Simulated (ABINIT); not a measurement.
# Beyond one shot: PbI2 (P-3m1), part 2 of 4

Aim: iterate the self-energy on PbI2 (P-3m1) and follow the gap from cycle to cycle.

ABINIT 10.8.3; PBE and many-body steps on it, plane waves. Known limits of the many-body steps: not at the basis limit; no spin-orbit coupling; coarse k mesh.

So far. Step 4 (G0W0): The gap on the mesh goes from 2.23 eV to 3.00 eV, a correction of +0.76 eV. Step 5 (Self-consistent COHSEX, cycle 1): Against G0W0 in ABINIT (3×3×2 mesh, 130 bands, screening to 108.8 eV, Godby-Needs plasmon pole), the gap moves by +0.647 eV.

### 6. Screening, 3×3×2 mesh, 130 bands, screening to 108.8 eV

This step: RPA screening on PBE, plane waves, norm-conserving pseudopotentials.

run.abi

```
acell 3*1.0 Angstrom
rprim 
  4.554999999978 0.000000000005 0.000000000000
  -2.277499999993 3.944745714217 0.000000000000
  0.000000000000 0.000000000000 6.977000000000
ntypat 2
znucl 82 53
natom 3
typat 1 2 2
xred 
  0.000000000000 0.000000000000 0.000000000000
  0.333333333333 0.666666666667 0.265000000000
  0.666666666667 0.333333333333 0.735000000000
pp_dirpath "pseudos"
pseudos "Pb.upf, I.upf"
ecut 34
ngkpt 3 3 2
nshiftk 1
shiftk 0 0 0
kptopt 1
chksymbreak 0
istwfk *1
occopt 1
irdwfk 1
optdriver 3
nband 130
ecuteps 4
inclvkb 2
awtr 1
symchi 1
gwcalctyp 27
nfreqre 1
nfreqim 0
mbpt_sciss 1.571 eV
nqptdm 1
qptdm 
  0 0 0
indata_prefix "in"
outdata_prefix "out"
tmpdata_prefix "tmp"
```

Command:

```
OMP_NUM_THREADS=1 mpirun -n 4 abinit run.abi > log
```

Log:

```text
.Version 10.8.3 of ABINIT. v10.8.2 released Aug 2026.

 Symmetries : space group P-3 m 1 (#164); Bravais hP (primitive hexag.)
[... echo of the input left out ...]
== DATASET  1 ==================================================================
-   mpi_nproc: 4, omp_nthreads: 1 (-1 if OMP is not activated)

--- !DatasetInfo
iteration_state: {dtset: 1, }
dimensions: {natom: 3, nkpt: 6, mband: 130, nsppol: 1, nspinor: 1, nspden: 1, mpw: 8051, }
cutoff_energies: {ecut:  34.0, pawecutdg:  -1.0, }
electrons: {nelect:   7.20000000E+01, charge:   0.00000000E+00, occopt:   1.00000000E+00, tsmear:   1.00000000E-02, }

 SCREENING: Calculation of the susceptibility and dielectric matrices

 Based on a program developped by R.W. Godby, V. Olevano, G. Onida, and L. Reining.
 Incorporated in ABINIT by V. Olevano, G.-M. Rignanese, and M. Torrent.
.Using double precision arithmetic ; gwpc =  8

[... cell and pseudopotentials left out ...]
--------------------------------------------------------------------------------

 ==== K-mesh for the wavefunctions ====
 Number of points in the irreducible wedge :     6
[... list of points left out ...]
 Together with 12 symmetry operations and time-reversal symmetry
 yields    18 points in the full Brillouin Zone.

 ==== Q-mesh for the screening function ====
 Number of points in the irreducible wedge :     6
[... list of points left out ...]
 Together with 12 symmetry operations and time-reversal symmetry
 yields    18 points in the full Brillouin Zone.

 setmesh: FFT mesh size selected  =    27x   27x   48
          total number of points  =        34992

 vcoul_init : cutoff-mode = AUXILIARY_FUNCTION
 q-points for optical limit:   1
     1)      0.000010    0.000020    0.000030

 Dielectric matrix will be calculated only for some
 selected q points provided by the user through the input variables
 nqptdm and qptdm

- screening: taking advantage of time-reversal symmetry
- Maximum band index for partially occupied states nbvw = 36
- Remaining bands to be divided among processors   nbcw = 94
- Number of bands treated by each node ~23

 rdqps: reading QP wavefunctions of the previous step
        looking for file in_QPS
 file not found, 1st iteration initialized with KS eigenelements

 screening : performing a first self-consistency
 update of the energies in W by a scissor operator
 applying a scissor operator of [eV] :   1.571

 Number of electrons calculated from density =   72.0000; Expected =   72.0000
 average of density, n =  0.085106
 r_s =    1.4103
 omega_plasma =   28.1407 [eV]

 calculating chi0 at frequencies [eV] :
  1    0.000000E+00    0.000000E+00

--------------------------------------------------------------------------------
  q-point number  1        q = ( 0.000000, 0.000000, 0.000000) [r.l.u.]
--------------------------------------------------------------------------------
[... chi0 elements left out ...]
 For q-point:  0.000010 0.000020 0.000030
  dielectric constant =   4.8805
  dielectric constant without local fields =   5.8785

  Average fulfillment of the sum rule on Im[epsilon] for q-point    1 :     55.58  [%]
[... wings left out ...]
== END DATASET(S) ==============================================================
================================================================================

 -outvars: echo values of variables after computation  --------
           etotal      0.0000000000E+00
            nband         130
             nkpt           6
          spgroup         164
 [... the other variables as echoed above ...]

 Calculation completed.
```

It took 46 s on 4 MPI ranks of Intel Xeon Platinum 8259CL at 2.50GHz (Skylake/Cascade Lake), shared host; peak memory 1.4 GiB; 3.1 min of CPU time.

This step gave:

- ε∞ with local fields, on this mesh, along the program's q direction: 4.880
- the same without local fields: 5.878
- plasma frequency: 28.14 eV
- plane waves in the screening matrix: 311

This screening uses the functional's bands under a rigid shift, the mean opening of the cycle before.

### 7. Screening, 3×3×2 mesh, 130 bands, screening to 108.8 eV

This step: RPA screening on PBE from quasiparticle energies and orbitals, plane waves, norm-conserving pseudopotentials.

run.abi, as its differences from that of step 6:

```diff
@@ -33,6 +33,10 @@
 nfreqim 0
-mbpt_sciss 1.571 eV
-nqptdm 1
+irdqps 1
+nqptdm 5
 qptdm 
-  0 0 0
+  0.3333333333 0.0000000000 0.0000000000
+  0.3333333333 0.3333333333 0.0000000000
+  0.0000000000 0.0000000000 0.5000000000
+  0.3333333333 0.0000000000 0.5000000000
+  0.3333333333 0.3333333333 0.5000000000
 indata_prefix "in"
```

mrgscr.stdin

```
2
merged
q0_SCR
out_SCR
1
```

Command:

```
OMP_NUM_THREADS=1 mpirun -n 4 abinit run.abi > log; mrgscr < mrgscr.stdin
```

Log:

```text
.Version 10.8.3 of ABINIT. v10.8.2 released Aug 2026.

 Symmetries : space group P-3 m 1 (#164); Bravais hP (primitive hexag.)
[... echo of the input left out ...]
== DATASET  1 ==================================================================
-   mpi_nproc: 4, omp_nthreads: 1 (-1 if OMP is not activated)

--- !DatasetInfo
iteration_state: {dtset: 1, }
dimensions: {natom: 3, nkpt: 6, mband: 130, nsppol: 1, nspinor: 1, nspden: 1, mpw: 8051, }
cutoff_energies: {ecut:  34.0, pawecutdg:  -1.0, }
[...]
q-point number  1        q = ( 0.333333, 0.000000, 0.000000) [r.l.u.]
--------------------------------------------------------------------------------
[... chi0 elements left out ...]
  Average fulfillment of the sum rule on Im[epsilon] for q-point    2 :     61.64  [%]

--------------------------------------------------------------------------------
  q-point number  2        q = ( 0.333333, 0.333333, 0.000000) [r.l.u.]
--------------------------------------------------------------------------------
[... chi0 elements left out ...]
  Average fulfillment of the sum rule on Im[epsilon] for q-point    3 :     58.27  [%]

 [... 3 further q-points ...]
```

It took 56 s on 4 MPI ranks; peak memory 1.3 GiB; 3.7 min of CPU time.

Numbers from this step:

* plasma frequency: 28.14 eV
* plane waves in the screening matrix: 311

This screening reads the quasiparticle levels of the cycle before.

### 8. Self-consistent COHSEX, cycle 2

The corrected levels of the last cycle go back in.

This step: self-consistent COHSEX on PBE, plane waves, norm-conserving pseudopotentials.

run.abi, as its differences from that of step 7:

```diff
@@ -24,14 +24,10 @@
 irdwfk 1
-optdriver 3
+optdriver 4
 nband 130
-ecuteps 4
-inclvkb 2
-awtr 1
-symchi 1
 gwcalctyp 27
-nfreqre 1
-nfreqim 0
-irdqps 1
-nqptdm 5
-qptdm 
+ecutsigx 34
+symsigma 0
+nkptgw 6
+kptgw 
+  0.0000000000 0.0000000000 0.0000000000
   0.3333333333 0.0000000000 0.0000000000
@@ -41,2 +37,13 @@
   0.3333333333 0.3333333333 0.5000000000
+bdgw 
+  30 42
+  30 42
+  30 42
+  30 42
+  30 42
+  30 42
+ecuteps 4
+irdscr 1
+irdqps 1
+rhoqpmix 0.3
 indata_prefix "in"
```

Command:

```
OMP_NUM_THREADS=1 mpirun -n 4 abinit run.abi > log
```

Log:

```text
.Version 10.8.3 of ABINIT. v10.8.2 released Aug 2026.

 Symmetries : space group P-3 m 1 (#164); Bravais hP (primitive hexag.)
[... echo of the input left out ...]
== DATASET  1 ==================================================================
-   mpi_nproc: 4, omp_nthreads: 1 (-1 if OMP is not activated)

--- !DatasetInfo
iteration_state: {dtset: 1, }
dimensions: {natom: 3, nkpt: 6, mband: 130, nsppol: 1, nspinor: 1, nspden: 1, mpw: 8051, }
cutoff_energies: {ecut:  34.0, pawecutdg:  -1.0, }
[...]
.  kptgw no:  4; Maximum DeltaE = (   0.307  -0.000) for band index: 11
.  kptgw no:  5; Maximum DeltaE = (   0.308   0.000) for band index: 13
.  kptgw no:  6; Maximum DeltaE = (   0.317  -0.000) for band index: 11

== END DATASET(S) ==============================================================
================================================================================

 -outvars: echo values of variables after computation  --------
           etotal      0.0000000000E+00
            nband         130
             nkpt           6
          spgroup         164
 [... the other variables as echoed above ...]

 Calculation completed.
```

Run time: 78 s. Hardware: 4 MPI ranks; peak memory 1.9 GiB.

Numbers from this step:

* quasiparticle gap on the mesh: 4.006 eV
* gap of the density functional on the mesh: 2.234 eV
* k of the valence top: 0, 0, 0.5
* k of the conduction bottom: 0, 0, 0.5
* least direct quasiparticle gap on the computed points: 4.006 eV

Against the cycle before, the gap moves by +0.363 eV.

### 9. Screening, 3×3×2 mesh, 130 bands, screening to 108.8 eV

This step: RPA screening on PBE, plane waves, norm-conserving pseudopotentials.

run.abi

```
acell 3*1.0 Angstrom
rprim 
  4.554999999978 0.000000000005 0.000000000000
  -2.277499999993 3.944745714217 0.000000000000
  0.000000000000 0.000000000000 6.977000000000
ntypat 2
znucl 82 53
natom 3
typat 1 2 2
xred 
  0.000000000000 0.000000000000 0.000000000000
  0.333333333333 0.666666666667 0.265000000000
  0.666666666667 0.333333333333 0.735000000000
pp_dirpath "pseudos"
pseudos "Pb.upf, I.upf"
ecut 34
ngkpt 3 3 2
nshiftk 1
shiftk 0 0 0
kptopt 1
chksymbreak 0
istwfk *1
occopt 1
irdwfk 1
optdriver 3
nband 130
ecuteps 4
inclvkb 2
awtr 1
symchi 1
gwcalctyp 27
nfreqre 1
nfreqim 0
mbpt_sciss 1.915 eV
nqptdm 1
qptdm 
  0 0 0
indata_prefix "in"
outdata_prefix "out"
tmpdata_prefix "tmp"
```

Log:

```text
.Version 10.8.3 of ABINIT. v10.8.2 released Aug 2026.

 Symmetries : space group P-3 m 1 (#164); Bravais hP (primitive hexag.)
[... echo of the input left out ...]
== DATASET  1 ==================================================================
-   mpi_nproc: 4, omp_nthreads: 1 (-1 if OMP is not activated)

--- !DatasetInfo
iteration_state: {dtset: 1, }
dimensions: {natom: 3, nkpt: 6, mband: 130, nsppol: 1, nspinor: 1, nspden: 1, mpw: 8051, }
cutoff_energies: {ecut:  34.0, pawecutdg:  -1.0, }
[...]
[... chi0 elements left out ...]
 For q-point:  0.000010 0.000020 0.000030
  dielectric constant =   4.6972
  dielectric constant without local fields =   5.6292

  Average fulfillment of the sum rule on Im[epsilon] for q-point    1 :     56.21  [%]
[... wings left out ...]
== END DATASET(S) ==============================================================
================================================================================

 -outvars: echo values of variables after computation  --------
           etotal      0.0000000000E+00
            nband         130
             nkpt           6
          spgroup         164
 [... the other variables as echoed above ...]

 Calculation completed.
```

Run time: 43 s. Hardware: 4 MPI ranks; peak memory 1.4 GiB.

This step gave:

| Property | Result |
| --- | --- |
| ε∞ with local fields, on this mesh, along the program's q direction | 4.697 |
| the same without local fields | 5.629 |
| plasma frequency | 28.14 eV |
| plane waves in the screening matrix | 311 |

This screening uses the functional's bands under a rigid shift, the mean opening of the cycle before.

### 10. Screening, 3×3×2 mesh, 130 bands, screening to 108.8 eV

This step: RPA screening on PBE from quasiparticle energies and orbitals, plane waves, norm-conserving pseudopotentials.

run.abi, as its differences from that of step 9:

```diff
@@ -33,6 +33,10 @@
 nfreqim 0
-mbpt_sciss 1.915 eV
-nqptdm 1
+irdqps 1
+nqptdm 5
 qptdm 
-  0 0 0
+  0.3333333333 0.0000000000 0.0000000000
+  0.3333333333 0.3333333333 0.0000000000
+  0.0000000000 0.0000000000 0.5000000000
+  0.3333333333 0.0000000000 0.5000000000
+  0.3333333333 0.3333333333 0.5000000000
 indata_prefix "in"
```

mrgscr.stdin is that of step 7.

Command:

```
OMP_NUM_THREADS=1 mpirun -n 4 abinit run.abi > log; mrgscr < mrgscr.stdin
```

Log:

```text
.Version 10.8.3 of ABINIT. v10.8.2 released Aug 2026.

 Symmetries : space group P-3 m 1 (#164); Bravais hP (primitive hexag.)
[... echo of the input left out ...]
== DATASET  1 ==================================================================
-   mpi_nproc: 4, omp_nthreads: 1 (-1 if OMP is not activated)

--- !DatasetInfo
iteration_state: {dtset: 1, }
dimensions: {natom: 3, nkpt: 6, mband: 130, nsppol: 1, nspinor: 1, nspden: 1, mpw: 8051, }
cutoff_energies: {ecut:  34.0, pawecutdg:  -1.0, }
[...]
q-point number  1        q = ( 0.333333, 0.000000, 0.000000) [r.l.u.]
--------------------------------------------------------------------------------
[... chi0 elements left out ...]
  Average fulfillment of the sum rule on Im[epsilon] for q-point    2 :     61.90  [%]

--------------------------------------------------------------------------------
  q-point number  2        q = ( 0.333333, 0.333333, 0.000000) [r.l.u.]
--------------------------------------------------------------------------------
[... chi0 elements left out ...]
  Average fulfillment of the sum rule on Im[epsilon] for q-point    3 :     58.44  [%]

 [... 3 further q-points ...]
```

The job ended after 49 s (4 MPI ranks; peak memory 1.3 GiB; 3.3 min of CPU time).

Numbers from this step:

```
plasma frequency                    : 28.14 eV
plane waves in the screening matrix : 311
```

This screening reads the quasiparticle levels of the cycle before.

### 11. Self-consistent COHSEX, cycle 3

This step: self-consistent COHSEX on PBE, plane waves, norm-conserving pseudopotentials.

run.abi, as its differences from that of step 10:

```diff
@@ -24,14 +24,10 @@
 irdwfk 1
-optdriver 3
+optdriver 4
 nband 130
-ecuteps 4
-inclvkb 2
-awtr 1
-symchi 1
 gwcalctyp 27
-nfreqre 1
-nfreqim 0
-irdqps 1
-nqptdm 5
-qptdm 
+ecutsigx 34
+symsigma 0
+nkptgw 6
+kptgw 
+  0.0000000000 0.0000000000 0.0000000000
   0.3333333333 0.0000000000 0.0000000000
@@ -41,2 +37,13 @@
   0.3333333333 0.3333333333 0.5000000000
+bdgw 
+  30 42
+  30 42
+  30 42
+  30 42
+  30 42
+  30 42
+ecuteps 4
+irdscr 1
+irdqps 1
+rhoqpmix 0.3
 indata_prefix "in"
```

Command:

```
OMP_NUM_THREADS=1 mpirun -n 4 abinit run.abi > log
```

Log:

```text
.Version 10.8.3 of ABINIT. v10.8.2 released Aug 2026.

 Symmetries : space group P-3 m 1 (#164); Bravais hP (primitive hexag.)
[... echo of the input left out ...]
== DATASET  1 ==================================================================
-   mpi_nproc: 4, omp_nthreads: 1 (-1 if OMP is not activated)

--- !DatasetInfo
iteration_state: {dtset: 1, }
dimensions: {natom: 3, nkpt: 6, mband: 130, nsppol: 1, nspinor: 1, nspden: 1, mpw: 8051, }
cutoff_energies: {ecut:  34.0, pawecutdg:  -1.0, }
[...]
.  kptgw no:  4; Maximum DeltaE = (   0.066   0.000) for band index:  1
.  kptgw no:  5; Maximum DeltaE = (   0.058   0.000) for band index:  1
.  kptgw no:  6; Maximum DeltaE = (   0.071  -0.000) for band index:  1

== END DATASET(S) ==============================================================
================================================================================

 -outvars: echo values of variables after computation  --------
           etotal      0.0000000000E+00
            nband         130
             nkpt           6
          spgroup         164
 [... the other variables as echoed above ...]

 Calculation completed.
```

Elapsed: 78 s, on 4 MPI ranks; peak memory 1.9 GiB; 5.2 min of CPU time.

This step gave:

```yaml
quasiparticle_gap_on_the_mesh: 4.048 eV
gap_of_the_density_functional_on_the_mesh: 2.234 eV
k_of_the_valence_top: 0, 0, 0.5
k_of_the_conduction_bottom: 0, 0, 0.5
least_direct_quasiparticle_gap_on_the_computed_points: 4.048 eV
```

Against the cycle before, the gap moves by +0.042 eV.

### 12. Screening, 3×3×2 mesh, 130 bands, screening to 108.8 eV

This step: RPA screening on PBE, plane waves, norm-conserving pseudopotentials.

run.abi

```
acell 3*1.0 Angstrom
rprim 
  4.554999999978 0.000000000005 0.000000000000
  -2.277499999993 3.944745714217 0.000000000000
  0.000000000000 0.000000000000 6.977000000000
ntypat 2
znucl 82 53
natom 3
typat 1 2 2
xred 
  0.000000000000 0.000000000000 0.000000000000
  0.333333333333 0.666666666667 0.265000000000
  0.666666666667 0.333333333333 0.735000000000
pp_dirpath "pseudos"
pseudos "Pb.upf, I.upf"
ecut 34
ngkpt 3 3 2
nshiftk 1
shiftk 0 0 0
kptopt 1
chksymbreak 0
istwfk *1
occopt 1
irdwfk 1
optdriver 3
nband 130
ecuteps 4
inclvkb 2
awtr 1
symchi 1
gwcalctyp 27
nfreqre 1
nfreqim 0
mbpt_sciss 1.944 eV
nqptdm 1
qptdm 
  0 0 0
indata_prefix "in"
outdata_prefix "out"
tmpdata_prefix "tmp"
```

Log:

```text
.Version 10.8.3 of ABINIT. v10.8.2 released Aug 2026.

 Symmetries : space group P-3 m 1 (#164); Bravais hP (primitive hexag.)
[... echo of the input left out ...]
== DATASET  1 ==================================================================
-   mpi_nproc: 4, omp_nthreads: 1 (-1 if OMP is not activated)

--- !DatasetInfo
iteration_state: {dtset: 1, }
dimensions: {natom: 3, nkpt: 6, mband: 130, nsppol: 1, nspinor: 1, nspden: 1, mpw: 8051, }
cutoff_energies: {ecut:  34.0, pawecutdg:  -1.0, }
[...]
[... chi0 elements left out ...]
 For q-point:  0.000010 0.000020 0.000030
  dielectric constant =   4.6826
  dielectric constant without local fields =   5.6095

  Average fulfillment of the sum rule on Im[epsilon] for q-point    1 :     56.26  [%]
[... wings left out ...]
== END DATASET(S) ==============================================================
================================================================================

 -outvars: echo values of variables after computation  --------
           etotal      0.0000000000E+00
            nband         130
             nkpt           6
          spgroup         164
 [... the other variables as echoed above ...]

 Calculation completed.
```

The job ended after 43 s (4 MPI ranks; peak memory 1.4 GiB).

This step gave:

```yaml
eps_infinity_with_local_fields_on_this_mesh_along_the_program_s_q_direction: 4.683
the_same_without_local_fields: 5.609
plasma_frequency: 28.14 eV
plane_waves_in_the_screening_matrix: 311
```

This screening uses the functional's bands under a rigid shift, the mean opening of the cycle before.

### 13. Screening, 3×3×2 mesh, 130 bands, screening to 108.8 eV

This step: RPA screening on PBE from quasiparticle energies and orbitals, plane waves, norm-conserving pseudopotentials.

run.abi, as its differences from that of step 12:

```diff
@@ -33,6 +33,10 @@
 nfreqim 0
-mbpt_sciss 1.944 eV
-nqptdm 1
+irdqps 1
+nqptdm 5
 qptdm 
-  0 0 0
+  0.3333333333 0.0000000000 0.0000000000
+  0.3333333333 0.3333333333 0.0000000000
+  0.0000000000 0.0000000000 0.5000000000
+  0.3333333333 0.0000000000 0.5000000000
+  0.3333333333 0.3333333333 0.5000000000
 indata_prefix "in"
```

mrgscr.stdin is that of step 10.

Command:

```
OMP_NUM_THREADS=1 mpirun -n 4 abinit run.abi > log; mrgscr < mrgscr.stdin
```

Log:

```text
.Version 10.8.3 of ABINIT. v10.8.2 released Aug 2026.

 Symmetries : space group P-3 m 1 (#164); Bravais hP (primitive hexag.)
[... echo of the input left out ...]
== DATASET  1 ==================================================================
-   mpi_nproc: 4, omp_nthreads: 1 (-1 if OMP is not activated)

--- !DatasetInfo
iteration_state: {dtset: 1, }
dimensions: {natom: 3, nkpt: 6, mband: 130, nsppol: 1, nspinor: 1, nspden: 1, mpw: 8051, }
cutoff_energies: {ecut:  34.0, pawecutdg:  -1.0, }
[...]
q-point number  1        q = ( 0.333333, 0.000000, 0.000000) [r.l.u.]
--------------------------------------------------------------------------------
[... chi0 elements left out ...]
  Average fulfillment of the sum rule on Im[epsilon] for q-point    2 :     61.97  [%]

--------------------------------------------------------------------------------
  q-point number  2        q = ( 0.333333, 0.333333, 0.000000) [r.l.u.]
--------------------------------------------------------------------------------
[... chi0 elements left out ...]
  Average fulfillment of the sum rule on Im[epsilon] for q-point    3 :     58.48  [%]

 [... 3 further q-points ...]
```

It took 50 s on 4 MPI ranks; peak memory 1.3 GiB; 3.3 min of CPU time.

Numbers from this step:

```yaml
plasma_frequency: 28.14 eV
plane_waves_in_the_screening_matrix: 311
```

This screening reads the quasiparticle levels of the cycle before.

(Continued in part 3 of 4.)

[Paths, hosts, dates, memory and timing lines, banners, echoed tables and standing remarks are left out of the program output.]

[Logs are printed without paths, hosts, clocks, repeated set-up lines and the standing remarks that a program may print on its own settings, such as how far it seeks lower states.]

[Runs of the session that timed out or met a known fault of the program may be left out.]

[Hosts, paths, dates, database ids (printed as entryN), source tags and the programs' standing remarks are cut or masked in the printed files.]

[G0W0 gaps are taken among the corrected bands and points alone; a level outside them can change the order at an edge.]

[Where the unnamed code stands beside ABINIT at settings called matched, ABINIT's density can come from a denser mesh and the files from another edition; pairs whose starting gaps differed by over 0.03 eV were left out, so agreement reads better than it is.]
